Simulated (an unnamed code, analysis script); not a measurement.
**Cs2CoO2: magnetic anisotropy by several levels**

Wanted: the easy axis, the anisotropy energy and the orbital moments of Cs2CoO2, with the cost of each level.

Calculated with the unnamed code; PBEsol with U = 3.5 eV on Co d (ortho-atomic projectors), PAW set soft_1 (files made for PBE).

## Step 1: The starting structure

The structure is tetragonal, space group I4/mmm (No. 139). Conventional cell: a = 4.407 Å, b = 4.407 Å, c = 13.592 Å, α = 90.00°, β = 90.00°, γ = 90.00°. Cs has 5 O at 3.06 to 3.14 Å nearest. Nearest to Co lie 2 O at 1.69 Å. O has 1 Co at 1.69 Å and 5 Cs at 3.06 to 3.14 Å nearest. Invented: Cs2NiO2 (I4/mmm) with Co for Ni. Farther neighbours and most contacts between anions are not listed.

The cell was made by swapping elements in a known structure type, so the compound is hypothetical in this form.

## Step 2: Starting state

The work starts on two spin channels, which tell the size of the moments.

input.yaml

```yaml
crystal:
  lattice:
    - [-2.203668, 2.203668, 6.796158]
    - [2.203668, -2.203668, 6.796158]
    - [2.203668, 2.203668, -6.796158]
  atoms:
    - { symbol: Cs, position: [0.34920921, 0.34920921, 0.0] }
    - { symbol: Cs, position: [0.65079079, 0.65079079, 0.0] }
    - { symbol: Co, position: [0.0, 0.0, 0.0], spin: 3.0 }
    - { symbol: O, position: [0.12434534, 0.12434534, 0.0] }
    - { symbol: O, position: [0.87565466, 0.87565466, 0.0] }
magnetization:
  spin_polarized: true
kpoints:
  mp_grid: { grid: [5, 5, 5] }
hamiltonian:
  xc: pbesol
  hubbard:
    projectors: ortho-atomic
    sites: [{ species: Co, l: d, u_eff: 3.5 }]
  pseudopotentials: { kind: paw, paw: { folder: soft_1 }, xc_functional: pbe }
scf:
  occupations: { method: fermi_dirac, width: 0.05 }
  max_iter: 120
  convergence: { dr2_threshold: 1.0e-08 }
```

Launch:

```bash
> dft run input.yaml --threads 4 --pin off --max-ram 8192MiB --backend cpu --events-out ev --progress --plain --runs-dir out
```

Numbers of over 12 decimals in the logs are rounded to 6 here.

Output:

```text
basis.fft_grid_basis auto: the FFT boxes are laid along the combinations [[1, 0, 1], [0, 1, 1], [0, 0, 1]] of the cell's own vectors, 4.407, 4.407 and 7.477 Å long. The dense box has 30×30×50 points. Along the cell's own vectors, as sized, it would have 50×50×50, 2.78 times as many. Of the 16 symmetry operations that the crystal satisfies within crystal.symmetry.tolerance (time reversal apart; of a slab, those that k [...]
Engine: dft, aarch64-unknown-linux-gnu
Pseudopotentials: kind: paw
Pseudopotential: Cs, paw, valence charge 9, recommended cutoff 420 eV (normal), soft_1/Cs.paw
Pseudopotential: Co, paw, valence charge 17, recommended cutoff 420 eV (normal), soft_1/Co.paw
Pseudopotential: O, paw, valence charge 6, recommended cutoff 420 eV (normal), soft_1/O.paw
Functional definition: PBEsol
  exchange = pbesol_x
  correlation = pbesol_c
Crystal: 5 atoms, lattice volume = 132.013 Å³
Basis set: ecut = 420 eV, 2623 PW (Γ), FFT grids on a1+a3, a2+a3, a3
Bands: 30, of which v1, the nominal top of the filled ones, is band 24 counted from 1 (23 counted from 0)
Symmetry: 16 space group operations
Space group: I4/mmm (ITA 139), of the structure as read, at distance tolerance 5.1e-5 Å
Magnetic group: BNS 139.531 (UNI 1191), of the structure as read, at distance tolerance 5.1e-5 Å
k-points: 18 of 125
Non-local potential: Cs, projectors of the file, l = 0: 3, l = 1: 2, l = 2: 2, l = 3: 2
Non-local potential: Co, projectors of the file, l = 0: 3, l = 1: 2, l = 2: 3, l = 3: 1
Non-local potential: O, projectors of the file, l = 0: 2, l = 1: 2, l = 2: 1
PAW form: soft (Blöchl's): semilocal exchange-correlation on the pseudo side does not see the compensation charge
PAW frozen core: Cs, regenerated for the run's functional, and the local potential with it (the file was generated under x = pbe(κ = 0.804, μ = 0.219515), c = pbe(β = 0.066725))
PAW frozen core: Co, regenerated for the run's functional, and the local potential with it (the file was generated under x = pbe(κ = 0.804, μ = 0.219515), c = pbe(β = 0.066725))
PAW frozen core: O, regenerated for the run's functional, and the local potential with it (the file was generated under x = pbe(κ = 0.804, μ = 0.219515), c = pbe(β = 0.066725))
PAW one-centre angular grid: Cs, 194 points (default); XC on 64 Gauss nodes
PAW one-centre angular grid: Co, 590 points (default); XC on 64 Gauss nodes
PAW one-centre angular grid: O, 110 points (default); XC on 64 Gauss nodes
Initial density: superposition of atomic densities (chi_scale 0.1, normalization cell, long waves kept (reshape's long-wave potential 0.05 eV rms))
Starting moments: Σ|m| = 3 μB on 1 of 5 sites
Initial wavefunctions: pseudopotential atomic-orbital guess
Functional: x = pbesol(κ = 0.804, μ = 0.123457), c = pbesol(β = 0.046)
SCF iter   1: F=—  HF=-17385.237069 eV  |F-HF|=—  |Δ(HF+E_count)|=         —  Δρ=4.40e-2 (↑3.24e-2 ↓4.40e-2)  dr2=6.89e0  dr2_m=1.83e-1  M=2.973 μB ∫|m|=3.175 μB  β_m=0.30  ethr=3.10e-3  ⟨swp⟩=7.3  Hψ=4871  notcnv=0
preconditioner: auto → Kerker (q_TF=auto, 2.297 Å⁻¹)  [metal: Δε(μ)=0.022 eV  Ē_g=9.503 eV  σ=0.050 eV  W_gap=0.11  n_scr=32 (ndim 8)  ℏωp=19.1 eV  f_vac=0.001  D(μ)=5.32/eV (n_scr^D=32)]
spin=Collinear: Kerker preconditioning applied to the charge; magnetization (m = ρ↑ − ρ↓) channel mixes plain (no charge-response kernel on spin).
SCF iter   2: F=—  HF=-17384.435105 eV  |F-HF|=—  |Δ(HF+E_count)|=   8.02e-1  Δρ=2.30e-2 (↑1.19e-2 ↓2.30e-2)  dr2=1.50e0  dr2_m=1.40e-1  M=3.000 μB ∫|m|=3.196 μB  β_m=0.30  ethr=3.10e-3  ⟨swp⟩=2.9  Hψ=2232  notcnv=0  defer=56
SCF iter   3: F=—  HF=-17384.658192 eV  |F-HF|=—  |Δ(HF+E_count)|=   2.23e-1  Δρ=1.38e-2 (↑9.69e-3 ↓1.38e-2)  dr2=6.70e-1  dr2_m=8.97e-2  M=3.000 μB ∫|m|=3.218 μB  β_m=0.30  ethr=3.10e-3  ⟨swp⟩=2.2  Hψ=1370  notcnv=0  defer=56
SCF iter   4: F=—  HF=-17384.817204 eV  |F-HF|=—  |Δ(HF+E_count)|=   1.59e-1  Δρ=1.08e-2 (↑8.87e-3 ↓1.08e-2)  dr2=1.34e-1  dr2_m=8.96e-2  M=3.000 μB ∫|m|=3.226 μB  β_m=0.30  ethr=1.42e-3  ⟨swp⟩=4.0  Hψ=2285  notcnv=0  defer=57
SCF iter   5: F=—  HF=-17384.998692 eV  |F-HF|=—  |Δ(HF+E_count)|=   1.81e-1  Δρ=7.61e-3 (↑7.61e-3 ↓7.03e-3)  dr2=5.81e-2  dr2_m=5.16e-2  M=3.000 μB ∫|m|=3.238 μB  β_m=1.00  ethr=2.84e-4  ⟨swp⟩=2.4  Hψ=2131  notcnv=0  defer=58
SCF iter   6: F=—  HF=-17385.119869 eV  |F-HF|=—  |Δ(HF+E_count)|=   1.21e-1  Δρ=3.46e-3 (↑2.70e-3 ↓3.46e-3)  dr2=2.38e-2  dr2_m=4.59e-3  M=3.000 μB ∫|m|=3.259 μB  β_m=0.30  ethr=1.24e-4  ⟨swp⟩=2.4  Hψ=1795  notcnv=0  defer=58
SCF iter   7: F=—  HF=-17385.183879 eV  |F-HF|=—  |Δ(HF+E_count)|=   6.40e-2  Δρ=2.60e-3 (↑2.60e-3 ↓1.15e-3)  dr2=8.81e-3  dr2_m=2.37e-3  M=3.000 μB ∫|m|=3.252 μB  β_m=0.30  ethr=5.06e-5  ⟨swp⟩=2.5  Hψ=2076  notcnv=0  defer=59
SCF iter   8: F=—  HF=-17385.215690 eV  |F-HF|=—  |Δ(HF+E_count)|=   3.18e-2  Δρ=2.10e-3 (↑1.75e-3 ↓2.10e-3)  dr2=3.56e-3  dr2_m=3.41e-3  M=3.000 μB ∫|m|=3.242 μB  β_m=0.30  ethr=1.87e-5  ⟨swp⟩=2.1  Hψ=1773  notcnv=0  defer=59
SCF iter   9: F=—  HF=-17385.233265 eV  |F-HF|=—  |Δ(HF+E_count)|=   1.76e-2  Δρ=1.70e-3 (↑1.21e-3 ↓1.70e-3)  dr2=7.18e-4  dr2_m=2.39e-3  M=3.000 μB ∫|m|=3.236 μB  β_m=0.30  ethr=7.57e-6  ⟨swp⟩=2.0  Hψ=2085  notcnv=0  defer=58
SCF iter  10: F=—  HF=-17385.243027 eV  |F-HF|=—  |Δ(HF+E_count)|=   9.76e-3  Δρ=1.27e-3 (↑1.27e-3 ↓1.11e-3)  dr2=4.25e-4  dr2_m=1.58e-3  M=3.000 μB ∫|m|=3.232 μB  β_m=0.30  ethr=1.53e-6  ⟨swp⟩=2.0  Hψ=1959  notcnv=0  defer=58
[...]
spin-set hold released at iteration 10 (site moments contracting): the magnetisation degrees of freedom join the quasi-Newton model from the next iteration; the mixer history was flushed
[...]
SCF iter  16: F=—  HF=-17385.254630 eV  |F-HF|=—  |Δ(HF+E_count)|=   7.29e-8  Δρ=2.71e-5 (↑1.52e-5 ↓2.71e-5)  dr2=8.09e-6  dr2_m=7.69e-8  M=3.000 μB ∫|m|=3.208 μB  β_m=0.92  ethr=5.13e-8  ⟨swp⟩=1.3  Hψ=1084  notcnv=0  defer=57
SCF iter  17: F=—  HF=-17385.254630 eV  |F-HF|=—  |Δ(HF+E_count)|=   3.45e-7  Δρ=2.77e-5 (↑1.56e-5 ↓2.77e-5)  dr2=2.08e-6  dr2_m=8.70e-8  M=3.000 μB ∫|m|=3.208 μB  β_m=0.96  ethr=1.72e-8  ⟨swp⟩=2.1  Hψ=1514  notcnv=0  defer=57
SCF iter  18: F=—  HF=-17385.254630 eV  |F-HF|=—  |Δ(HF+E_count)|=   1.73e-7  Δρ=7.20e-6 (↑2.45e-6 ↓7.20e-6)  dr2=1.50e-7  dr2_m=1.04e-8  M=3.000 μB ∫|m|=3.208 μB  β_m=0.98  ethr=4.42e-9  ⟨swp⟩=2.0  Hψ=1365  notcnv=0  defer=57
SCF iter  19: F=—  HF=-17385.254630 eV  |F-HF|=—  |Δ(HF+E_count)|=   6.91e-9  Δρ=2.22e-6 (↑1.65e-6 ↓2.22e-6)  dr2=2.46e-8  dr2_m=4.20e-10  M=3.000 μB ∫|m|=3.208 μB  β_m=0.99  ethr=3.20e-10  ⟨swp⟩=2.5  Hψ=1588  notcnv=0  defer=57
SCF iter  20: F=-17385.254630 eV  HF=-17385.254630 eV  |F-HF|=1.46e-10  |Δ(HF+E_count)|=   2.54e-9  Δρ=4.68e-7 (↑2.71e-7 ↓4.68e-7)  dr2=1.17e-9  dr2_m=6.65e-11  M=3.000 μB ∫|m|=3.208 μB  ethr=2.13e-11  ⟨swp⟩=2.5  Hψ=2104  notcnv=0
SCF 1 converged in 20 iterations: F = -17385.254630 eV  dr2 = 1.17e-9
  greatest PAW one-centre occupation: 1.001 electrons in one spin orbital (limit 2), on the Co atom at site 2 (counted from 0), in its partial waves of l = 1
Symmetry: 8 space group operations
k-points: 21 of 125
Initial density: read from a saved state, or passed on in memory by an earlier SCF of this step, an earlier step, the calling program or the single point that the run made first
Starting moments: Σ|m| = 3 μB on 1 of 5 sites; this step starts from the density that it was given
Initial wavefunctions: those read from a saved state, or passed on in memory by an earlier step or the calling program
iter 1 solved again at ethr=2.44e-12 eV; its pass at ethr=2.13e-6 eV (dr2=1.15e-9 eV) is discarded
SCF iter   1: F=—  HF=-17385.254630 eV  |F-HF|=—  |Δ(HF+E_count)|=         —  Δρ=4.68e-7 (↑2.69e-7 ↓4.68e-7)  dr2=1.14e-9  dr2_m=6.71e-11  M=3.000 μB ∫|m|=3.208 μB  ethr=2.44e-12  ⟨swp⟩=1.0  Hψ=6690  notcnv=0
preconditioner: auto → Resta (q_TF=auto, 2.297 Å⁻¹)  ε∞=4.6  [insulator: Δε(μ)=1.753 eV  Ē_g=10.061 eV  σ=0.050 eV  W_gap=1.00  n_scr=32 (ndim 8)  ℏωp=19.1 eV  f_vac=0.035  D(μ)=0.00/eV (n_scr^D=0)  ε∞_Penn≈4.6]
spin=Collinear: Resta preconditioning applied to the charge; magnetization (m = ρ↑ − ρ↓) channel mixes plain (no charge-response kernel on spin).
SCF iter   2: F=—  HF=-17385.254625 eV  |F-HF|=—  |Δ(HF+E_count)|=   5.06e-6  Δρ=1.10e-5 (↑1.10e-5 ↓8.65e-6)  dr2=9.80e-8  dr2_m=7.48e-8  M=3.000 μB ∫|m|=3.208 μB  ethr=2.13e-6  ⟨swp⟩=1.0  Hψ=4661  notcnv=0
SCF iter   3: F=—  HF=-17385.254630 eV  |F-HF|=—  |Δ(HF+E_count)|=   5.06e-6  Δρ=1.83e-6 (↑6.21e-7 ↓1.83e-6)  dr2=7.89e-9  dr2_m=5.05e-10  M=3.000 μB ∫|m|=3.208 μB  ethr=2.13e-11  ⟨swp⟩=1.0  Hψ=2688  notcnv=0
SCF iter   4: F=-17385.254630 eV  HF=-17385.254630 eV  |F-HF|=1.53e-10  |Δ(HF+E_count)|=  2.07e-10  Δρ=2.46e-7 (↑1.11e-7 ↓2.46e-7)  dr2=1.76e-10  dr2_m=6.86e-12  M=3.000 μB ∫|m|=3.208 μB  ethr=2.13e-11  ⟨swp⟩=1.0  Hψ=2688  notcnv=0
an SCF along what the orbitals of the run's state read of its open shells (or to have them read: on a GPU, or by another smearing), with 8 of the crystal's symmetry operations given up (21 k-points in place of 18), reached no lower state that the run goes on to. This is no proof of a minimum
SCF converged after 20 iterations
Magnetization: 3.0000 μB (25.0000 up, 22.0000 down)
Absolute magnetization: 3.2064 μB (∫|ρ↑−ρ↓|, with the PAW one-centre terms)
Spin contamination: 0.0235 ħ² per cell (⟨S²⟩ above its minimum at these occupations)
Per-site moments (μB) at R_I (Å): [(4.174161942840997e-5, 1.260774), (4.174161942839189e-5, 1.260774), (2.144019, 0.697183), (0.221908, 0.697183), (0.221908, 0.697183)]
Free energy (F): -17385.254630 eV
Harris-Foulkes:  -17385.254630 eV  (|F-HF|=1.46e-10)
Internal energy: -17385.254630 eV  (E = F + TS)
E sigma→0 (E₀):  -17385.254630 eV
Fermi energy:    6.189329 eV
--- Per-component energies (eV) ---
  E_band       = -575.853112
  E_kinetic    = 907.438999
  E_local      = -6307.201346  (includes V_loc(G=0)·N_el)
  E_nonlocal   = 585.035382
  E_hartree    = 2730.772683
  E_xc         = -587.776580
  E_vxc        = -572.790554  (∫ρ·V_xc dr)
  E_hubbard    = 1.343673  (on-site DFT+U / exact-exchange correction)
  E_vhub       = -9.995265  (the Hubbard potential's part of the band-sum identity)
  E_paw        = -11798.523815  (= ΣΔE_a)
  E_vpaw       = -639.887676  (= ΣTr[D̂ρ^β])
  E_aug_tail   = 0.001482  (compensation charges beyond the density's cutoff)
  E_ewald      = -2916.892433
  E_core_change = 0.547323  (= ΣΔE_core)
  E_smearing   = -0.000000  (= −TS)
  E_closure    = -0.000000  (closes the sum)
  Σ components = -17385.254630   (vs F -17385.254630, Δ=0.00e0)
Occupation matrices written to <dir>
```

Elapsed: 14 s, on 4 threads of Arm Neoverse V1, shared host; peak memory 0.71 GiB.

Reading the cycles: dr2 is the Hartree energy of the density residual (eV), the measure of convergence; HF is the Harris–Foulkes estimate of the energy, which meets the free energy F at convergence.

Spin moment in the atom's sphere by atom:

| atom | spin moment in the atom's sphere (μB) |
| --- | --- |
| Cs1 | 0.00 |
| Cs2 | 0.00 |
| Co3 | 2.14 |
| O4 | 0.22 |
| O5 | 0.22 |

Tables count atoms from 1; parts of the log count from 0.

The run ends ferromagnetic, with a net moment of 3 μB a cell. With one Co atom carrying the moment, parallel order of its images is forced by the cell, not found.

The folder named start holds the saved collinear state.

## Step 3: Moments along [001], mesh 3×3×3

Spin–orbit coupling ties the moments to the lattice. One self-consistent run is made for each direction, alike in all else, and the energies are subtracted.

input.yaml

```yaml
crystal:
  lattice:
    - [-2.203668, 2.203668, 6.796158]
    - [2.203668, -2.203668, 6.796158]
    - [2.203668, 2.203668, -6.796158]
  atoms:
    - { symbol: Cs, position: [0.34920921, 0.34920921, 0.0] }
    - { symbol: Cs, position: [0.65079079, 0.65079079, 0.0] }
    - { symbol: Co, position: [0.0, 0.0, 0.0], spin: 2.14, spin_axis: [0.0, 0.0, 1.0] }
    - { symbol: O, position: [0.12434534, 0.12434534, 0.0] }
    - { symbol: O, position: [0.87565466, 0.87565466, 0.0] }
kpoints:
  mp_grid: { grid: [3, 3, 3] }
hamiltonian:
  xc: pbesol
  hubbard:
    projectors: ortho-atomic
    sites: [{ species: Co, l: d, u_eff: 3.5 }]
  pseudopotentials: { kind: paw_fr, paw: { folder: soft_1 }, xc_functional: pbe }
scf:
  occupations: { method: fermi_dirac, width: 0.05 }
  max_iter: 120
  convergence: { dr2_threshold: 1.0e-08 }
basis:
  ecutwfc: 420.0
magnetization:
  noncollinear: true
  spin_orbit: true
output:
  hubbard: { sites: [{ species: Co, l: d }] }
```

Launch:

```bash
> dft run input.yaml --threads 1 --pin off --max-ram 2048MiB --backend cpu --events-out ev --progress --plain --runs-dir out
```

Output:

```text
[...]
Crystal: 5 atoms, lattice volume = 132.013 Å³
Basis set: ecut = 420 eV, 2623 PW (Γ), FFT grids on a1+a3, a2+a3, a3
Bands: 58, of which v1, the nominal top of the filled ones, is band 47 counted from 1 (46 counted from 0)
Symmetry: 8 space group operations + 8 with time reversal
[...]
k-points: 6 of 27
Projection manifold: j_resolved (fully-relativistic pseudo-atomic orbitals)
[...]
Starting moments: Σ|m| = 2.14 μB on 1 of 5 sites
[...]
SCF iter   1: F=—  HF=-17394.264405 eV  |F-HF|=—  |Δ(HF+E_count)|=         —  Δρ=1.11e-1  dr2=1.46e1  dr2_m=9.46e-1  ethr=3.10e-3  |M|=1.07e0 ∫|m|=1.54e0 μB  |m|>n=0.0e0 m-floor=0.0e0 τ_xc=5.2e-16 mc-row=0.0e0  β_m=0.30  ⟨swp⟩=9.8  Hψ=1929  notcnv=0  defer=1
[...]
spin=Noncollinear: Resta preconditioning applied to the charge; magnetization (m_x, m_y, m_z) channels mix plain (no charge-response kernel on spin).
SCF iter   2: F=—  HF=-17393.593947 eV  |F-HF|=—  |Δ(HF+E_count)|=   6.70e-1  Δρ=8.44e-2  dr2=9.49e0  dr2_m=2.15e0  ethr=3.10e-3  |M|=2.99e0 ∫|m|=3.20e0 μB  |m|>n=0.0e0 m-floor=0.0e0 τ_xc=3.4e-4 mc-row=0.0e0  β_m=1.00  ⟨swp⟩=3.0  Hψ=788  notcnv=0  defer=21
[...]
spin=Noncollinear: Kerker preconditioning applied to the charge; magnetization (m_x, m_y, m_z) channels mix plain (no charge-response kernel on spin).
SCF iter   3: F=—  HF=-17392.707216 eV  |F-HF|=—  |Δ(HF+E_count)|=   8.87e-1  Δρ=2.24e-2  dr2=1.43e0  dr2_m=6.29e-2  ethr=3.10e-3  |M|=2.99e0 ∫|m|=3.15e0 μB  |m|>n=0.0e0 m-floor=0.0e0 τ_xc=6.0e-4 mc-row=0.0e0  β_m=0.30  ⟨swp⟩=3.3  Hψ=773  notcnv=0  defer=21
[...]
SCF iter  30: F=-17393.852144 eV  HF=-17393.852144 eV  |F-HF|=8.73e-11  |Δ(HF+E_count)|=   9.66e-8  Δρ=6.93e-7  dr2=1.80e-9  dr2_m=1.05e-10  ethr=2.13e-11  |M|=2.99e0 ∫|m|=3.20e0 μB  |m|>n=0.0e0 m-floor=0.0e0 τ_xc=6.7e-3 mc-row=0.0e0  ⟨swp⟩=11.3  Hψ=1502  notcnv=0
at 1 of the mixer's solves, the last at iteration 20, it left a direction of its history that read negative out of its fit and stepped the other way along it
SCF 1 converged in 30 iterations: F = -17393.852144 eV  dr2 = 1.80e-9
[...]
SCF converged after 30 iterations
Magnetization: |M| = 2.9897 μB,  M = (-0.0000, +0.0000, +2.9897) μB
Absolute magnetization: 3.1980 μB (∫|m|, with the PAW one-centre terms)
  site 0: m = (+0.0000, +0.0000, +0.0000) μB, |m| = 0.0000 μB  (R = 1.26 Å)
  site 1: m = (+0.0000, +0.0000, +0.0000) μB, |m| = 0.0000 μB  (R = 1.26 Å)
  site 2: m = (-0.0000, -0.0000, +2.1358) μB, |m| = 2.1358 μB  (R = 0.70 Å)
  site 3: m = (+0.0000, +0.0000, +0.2217) μB, |m| = 0.2217 μB  (R = 0.70 Å)
  site 4: m = (+0.0000, +0.0000, +0.2217) μB, |m| = 0.2217 μB  (R = 0.70 Å)
Free energy (F): -17393.852144 eV
[...]
Internal energy: -17393.852144 eV  (E = F + TS)
E sigma→0 (E₀):  -17393.852144 eV
Fermi energy:    6.141717 eV
[...]
--- Hubbard shell moments (per corrected site; Tr N, ν in electrons; μ in μ_B) ---
  shell 0: Tr N=7.2478  μ_S=(+0.0000, +0.0000, +2.4264)  μ_L=(+0.0000, -0.0000, +0.3091)  μ=(+0.0000, -0.0000, +2.7355)  ν=0.0804 along (+0.000, +0.000, +1.000)
--- Band table (eV; the first three rows and the last of 6) ---
  k-point 0: bands = [... 43 lower, 4.1907, 4.6315, 5.0840, 5.1581, 7.0744, 7.6512, 7.7589, 8.1414, ... 7 higher]
  k-point 1: bands = [... 43 lower, 4.1944, 4.8154, 5.0966, 5.1831, 7.3861, 7.5726, 7.6862, 8.7180, ... 7 higher]
  k-point 2: bands = [... 43 lower, 3.9697, 4.7309, 4.7891, 4.8626, 7.2786, 7.4725, 7.6062, 8.7675, ... 7 higher]
  k-point 5: bands = [... 43 lower, 3.9098, 4.6245, 4.7030, 4.8093, 7.2670, 7.4763, 7.6026, 9.2721, ... 7 higher]
Occupation matrices written to <dir>
--- Occupation matrices: 1 shell (run DFT+U table (ortho-atomic); ε = 2.27e-3) ---
  Co2 d_3D: site group D4h (4/mmm)
  Co2 d_3D spinor Tr n = 7.2478  λ = 0.005 0.320 0.328 0.761 0.851 0.993 0.996 0.996 0.998 0.999  [x2-y2 0.99 E3/2g(1.00) | xz 0.50 E3/2g(1.00) | xz 0.50 E1/2g(1.00) | z2 1.00 E1/2g(1.00) | z2 1.00 E1/2g(1.00) | xy 0.99 E3/2g(1.00) | 4× x2-y2 0.25 E3/2g(0.75)]
  Tr n, λ and their labels are of the run-group-symmetrised matrices; stabiliser: 16 of 32 elements of G0×{1,Θ} (closed), max defect 3.2e-15 at τ = 4.8e-4
```

Run time: 56 s. Hardware: 1 thread; peak memory 0.65 GiB.

It ends ferromagnetic, with 2.14 μB on the largest site. The orbital moment of Co no. 3 has a size of 0.31 μB.

Orbital moment of the d or f shell by atom:

| atom | x (μB) | y (μB) | z (μB) | size |
| --- | --- | --- | --- | --- |
| Co3 | 0.000 | 0.000 | 0.309 | 0.309 |

## Step 4: Moments along [100], mesh 3×3×3

Changes to input.yaml since step 3:

```diff
@@ -8,3 +8,3 @@
     - { symbol: Cs, position: [0.65079079, 0.65079079, 0.0] }
-    - { symbol: Co, position: [0.0, 0.0, 0.0], spin: 2.14, spin_axis: [0.0, 0.0, 1.0] }
+    - { symbol: Co, position: [0.0, 0.0, 0.0], spin: 2.14, spin_axis: [1.0, 0.0, 0.0] }
     - { symbol: O, position: [0.12434534, 0.12434534, 0.0] }
```

Output:

```text
[...]
Crystal: 5 atoms, lattice volume = 132.013 Å³
Basis set: ecut = 420 eV, 2623 PW (Γ), FFT grids on a1+a3, a2+a3, a3
Bands: 58, of which v1, the nominal top of the filled ones, is band 47 counted from 1 (46 counted from 0)
Symmetry: 4 space group operations + 4 with time reversal
[...]
k-points: 8 of 27 (time reversal used)
[...]
Occupation matrices written to <dir>
--- Occupation matrices: 1 shell (run DFT+U table (ortho-atomic); ε = 2.17e-3) ---
  Co2 d_3D: site group D4h (4/mmm)
  Co2 d_3D spinor Tr n = 7.2475  λ = 0.004 0.324 0.325 0.761 0.851 0.993 0.996 0.996 0.998 0.999  [x2-y2 1.00 E3/2g(1.00) | 2× xz 0.50 E3/2g(0.51) | z2 1.00 E1/2g(1.00) | z2 1.00 E1/2g(1.00) | xy 1.00 E3/2g(1.00) | 4× x2-y2 0.25 E3/2g(0.74)]
[...]
[key lines of the parts left out:]
SCF converged after 23 iterations
Magnetization: |M| = 2.9896 μB,  M = (+2.9896, +0.0000, -0.0000) μB
Free energy (F): -17393.849881 eV
Fermi energy:    6.138851 eV
```

Elapsed: 51 s, on 1 thread; peak memory 0.68 GiB.

It ends ferromagnetic, with 2.14 μB on the largest site, 2.26 meV from the first direction. The orbital moment of Co no. 3 has a size of 0.095 μB.

Between step 3 and this run (direction [100]) the value for the largest orbital moment of the d or f shell moves from 0.309 μB to 0.0950 μB (-69 %).

(Part 1 of 2 ends here.)

[Logs and program files are shortened in this print: banners, set-up blocks, solver, clock and traceback lines can be left out without a mark of their own.]

[Logs are printed without paths, hosts, clocks, repeated set-up lines and the standing remarks that a program may print on its own settings, such as how far it seeks lower states.]

[Hosts, paths, dates, database ids (printed as entryN), source tags and the programs' standing remarks are cut or masked in the printed files.]
